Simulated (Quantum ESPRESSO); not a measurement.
# TiTe2 (P-3m1): phonons by level of theory, part 2 of 2

Aim: how far do the phonons of TiTe2 (P-3m1) hang on the functional and the potentials?

Quantum ESPRESSO 7.5; DFT LDA, scalar-relativistic, plane waves, GBRV ultrasoft pseudopotentials.

So far, frequency from the forces (cm⁻¹): step 11 (a frozen mode, PBE, GBRV ultrasoft) 264; step 12 (mode 4) 95.9.

**15. Zone-centre response, PBEsol, GBRV ultrasoft**

It starts from a fresh copy of the ground state of step 14.

Input file ph.in:

```
phonons
 &inputph
    prefix='x',
    outdir='./tmp',
    fildyn='g.dyn',
    tr2_ph=1.0d-18,
    alpha_mix(1)=0.4,
    nmix_ph=8,
 /
0.000000000000 0.000000000000 0.000000000000
```

Command:

```console
> OMP_NUM_THREADS=1 mpirun -n 4 ph.x -nk 4 -in ph.in > ph.out
```

Wall time 4.5 min (4 MPI ranks of Arm Neoverse V1, shared host); 18 min of CPU time.

Read from the output:

| Item | Value |
| --- | --- |
| largest acoustic frequency at the zone centre before the sum rule | -9.31 cm⁻¹ |
| highest optical zone-centre mode (no LO-TO term) | 284.6 cm⁻¹ |
| lowest optical zone-centre mode | 102.0 cm⁻¹ |

The acoustic modes at Γ come out as far as 9.3 cm⁻¹ from zero, where they should vanish, a small numerical error.

**16. Zone-centre analysis, PBEsol, GBRV ultrasoft**

Input file dynmat.in:

```
 &input
    fildyn='g.dyn',
    asr='crystal',
    fileig='dynmat.eig',
 /
```

Command:

```console
> dynmat.x -in dynmat.in > dynmat.out
```

It took 0.46 s on 1 thread.

This step gave:

| Property | Result |
| --- | --- |
| highest optical zone-centre mode (no LO-TO term) | 284.9 cm⁻¹ |

Unit eigenvectors of the mass-weighted matrix after the sum rule; no LO-TO term. Modes at Γ, with each element's share of the kinetic energy:

```
mode  frequency (cm⁻¹)  symmetry  Ti %  Te %
   1               0.0  acoustic    16    84
   2               0.0  acoustic    16    84
   3               0.0  acoustic    16    84
   4             102.0        Eg     0   100
   5             102.0        Eg     0   100
   6             146.9       A1g     0   100
   7             187.5        Eu    84    16
   8             187.5        Eu    84    16
   9             284.9       A2u    84    16
```

With PBEsol and GBRV ultrasoft the highest optical mode lies at 285 cm⁻¹, -2.0 % from the first level, in a cell 3.0 % larger.

**17. A frozen mode, PBEsol, GBRV ultrasoft**

Input file frozen.in:

```
 &control
    calculation='scf',
    prefix='x',
    outdir='./tmp',
    pseudo_dir='./pseudo',
    tprnfor=.true.,
 /
 &system
    ibrav=0,
    nat=3,
    ntyp=2,
    ecutwfc=40.0,
    ecutrho=240.0,
    occupations='smearing',
    smearing='mv',
    degauss=0.02,
 /
 &electrons
    conv_thr=1.0d-11,
    mixing_beta=0.7,
    electron_maxstep=100,
 /
ATOMIC_SPECIES
 Ti     47.8670  Ti.upf
 Te    127.6000  Te.upf
CELL_PARAMETERS angstrom
     3.709433224    0.000000000    0.000000000
    -1.854716612    3.212463405    0.000000000
     0.000000000    0.000000000    6.399440851
ATOMIC_POSITIONS crystal
 Ti     0.000000000   0.000000000   0.002343955
 Te     0.666666667   0.333333333   0.267559109
 Te     0.333333333   0.666666667   0.731561616
K_POINTS automatic
 9 9 4 0 0 0
```

Command:

```console
> OMP_NUM_THREADS=1 mpirun -n 4 pw.x -nk 4 -in frozen.in > frozen.out
```

It took 13 s on 4 MPI ranks.

Read from the output:

```
frequency from the forces      : 285.4 cm⁻¹
frequency from linear response : 284.9 cm⁻¹
```

The forces give 285.4 cm⁻¹ against 284.9 cm⁻¹ from linear response after the sum rule.

**18. A frozen mode, PBEsol, GBRV ultrasoft**

Changes to frozen.in since step 17:

```diff
@@ -30,5 +30,5 @@
 ATOMIC_POSITIONS crystal
- Ti     0.000000000   0.000000000   0.002343955
- Te     0.666666667   0.333333333   0.267559109
- Te     0.333333333   0.666666667   0.731561616
+ Ti     0.000000000   0.000000000   0.000000000
+ Te     0.671916401   0.338002647   0.267998747
+ Te     0.328083599   0.661997353   0.732001253
 K_POINTS automatic
```

It took 43 s on 4 MPI ranks; 2.9 min of CPU time.

Read from the output:

```
frequency from the forces      : 101.8 cm⁻¹
frequency from linear response : 102 cm⁻¹
```

The forces give 101.8 cm⁻¹ against 102.0 cm⁻¹ from linear response after the sum rule.

**19. The ladder**

Crystal sum rule. Levels:

```
functional      potentials  ecutwfc (Ry)  k mesh  volume (Å³/atom)  pressure (GPa)  gap (eV)  optical mode 1 (cm⁻¹)  optical mode 2 (cm⁻¹)  optical mode 3 (cm⁻¹)  optical mode 4 (cm⁻¹)  optical mode 5 (cm⁻¹)  optical mode 6 (cm⁻¹)  mean ε∞  CPU time (s)
       LDA  GBRV ultrasoft            40   9x9x4             24.67               0         0                  104.9                  104.9                  151.3                    195                    195                  290.7        –         980.5
       PBE  GBRV ultrasoft            40   9x9x4             27.88               0         0                  96.04                  96.04                  137.5                  165.7                  165.7                  263.8        –          1291
    PBEsol  GBRV ultrasoft            40   9x9x4             25.42               0         0                    102                    102                  146.9                  187.5                  187.5                  284.9        –          1142
```

**20. What came out**

| Property | Result |
| --- | --- |
| space group after relaxation | P-3m1 |
| volume per atom | 24.7 Å³ |
| highest optical zone-centre mode (no LO-TO term) | 290.7 cm⁻¹ |
| lowest optical zone-centre mode | 104.9 cm⁻¹ |
| imaginary optical modes at the zone centre, first level (no q mesh in this session) | none |
| highest listed optical mode, LDA with GBRV ultrasoft | 290.7 cm⁻¹ |
| highest listed optical mode, PBE with GBRV ultrasoft | 263.8 cm⁻¹ |
| highest listed optical mode, PBEsol with GBRV ultrasoft | 284.9 cm⁻¹ |

In words: Counted from their means, the levels span 12.4 % in volume and 9.6 % in the highest listed mode. Levels with a larger cell give a softer mode. At the LDA level the optical modes of TiTe2 (P-3m1) at the zone centre run from 105 to 291 cm⁻¹. Of the 6 optical modes, 3 are Raman active alone and 3 are infrared active alone; inversion symmetry keeps the two sets apart. These are harmonic frequencies at zero temperature: anharmonic shifts and linewidths and thermal expansion are left out. Spin-orbit coupling is left out, which can matter for the heavy elements here. In a metal the frequencies hang on the k mesh and the smearing, most of all near Kohn anomalies.

Comparison with the measured values:

| quantity | measured | LDA GBRV ultrasoft, Quantum ESPRESSO | PBE GBRV ultrasoft, Quantum ESPRESSO | PBEsol GBRV ultrasoft, Quantum ESPRESSO |
| --- | --- | --- | --- | --- |
| Raman mode, Eg, earlier experiment … (cm⁻¹) | 102 | 105 (+2.8 %) | 96 (-5.9 %) | 102 (+0.0 %) |
| Raman mode, A1g, earlier experiment … (cm⁻¹) | 145 | 151 (+4.3 %) | 138 (-5.2 %) | 147 (+1.3 %) |

Measured values from arxiv:1709.00815 (2017).

How well it matches: The Raman mode is off by +2.8 % at LDA GBRV ultrasoft, Quantum ESPRESSO: good agreement. Of the levels listed, nearest comes PBEsol GBRV ultrasoft, Quantum ESPRESSO (+0.0 %). The Raman mode is off by +4.3 % at LDA GBRV ultrasoft, Quantum ESPRESSO: fair agreement. Of the levels listed, nearest comes PBEsol GBRV ultrasoft, Quantum ESPRESSO (+1.3 %). The grades are ours: good and fair within 3 and 7 % for the Raman mode. For Raman mode the calculation has a static lattice, without zero-point motion or thermal expansion.

[Host names and launcher messages were left out of these logs when they were recorded.]

[Logs are printed without paths, hosts, clocks, repeated set-up lines and the standing remarks that a program may print on its own settings, such as how far it seeks lower states.]

[Hosts, paths, dates, database ids (printed as entryN), source tags and the programs' standing remarks are cut or masked in the printed files.]
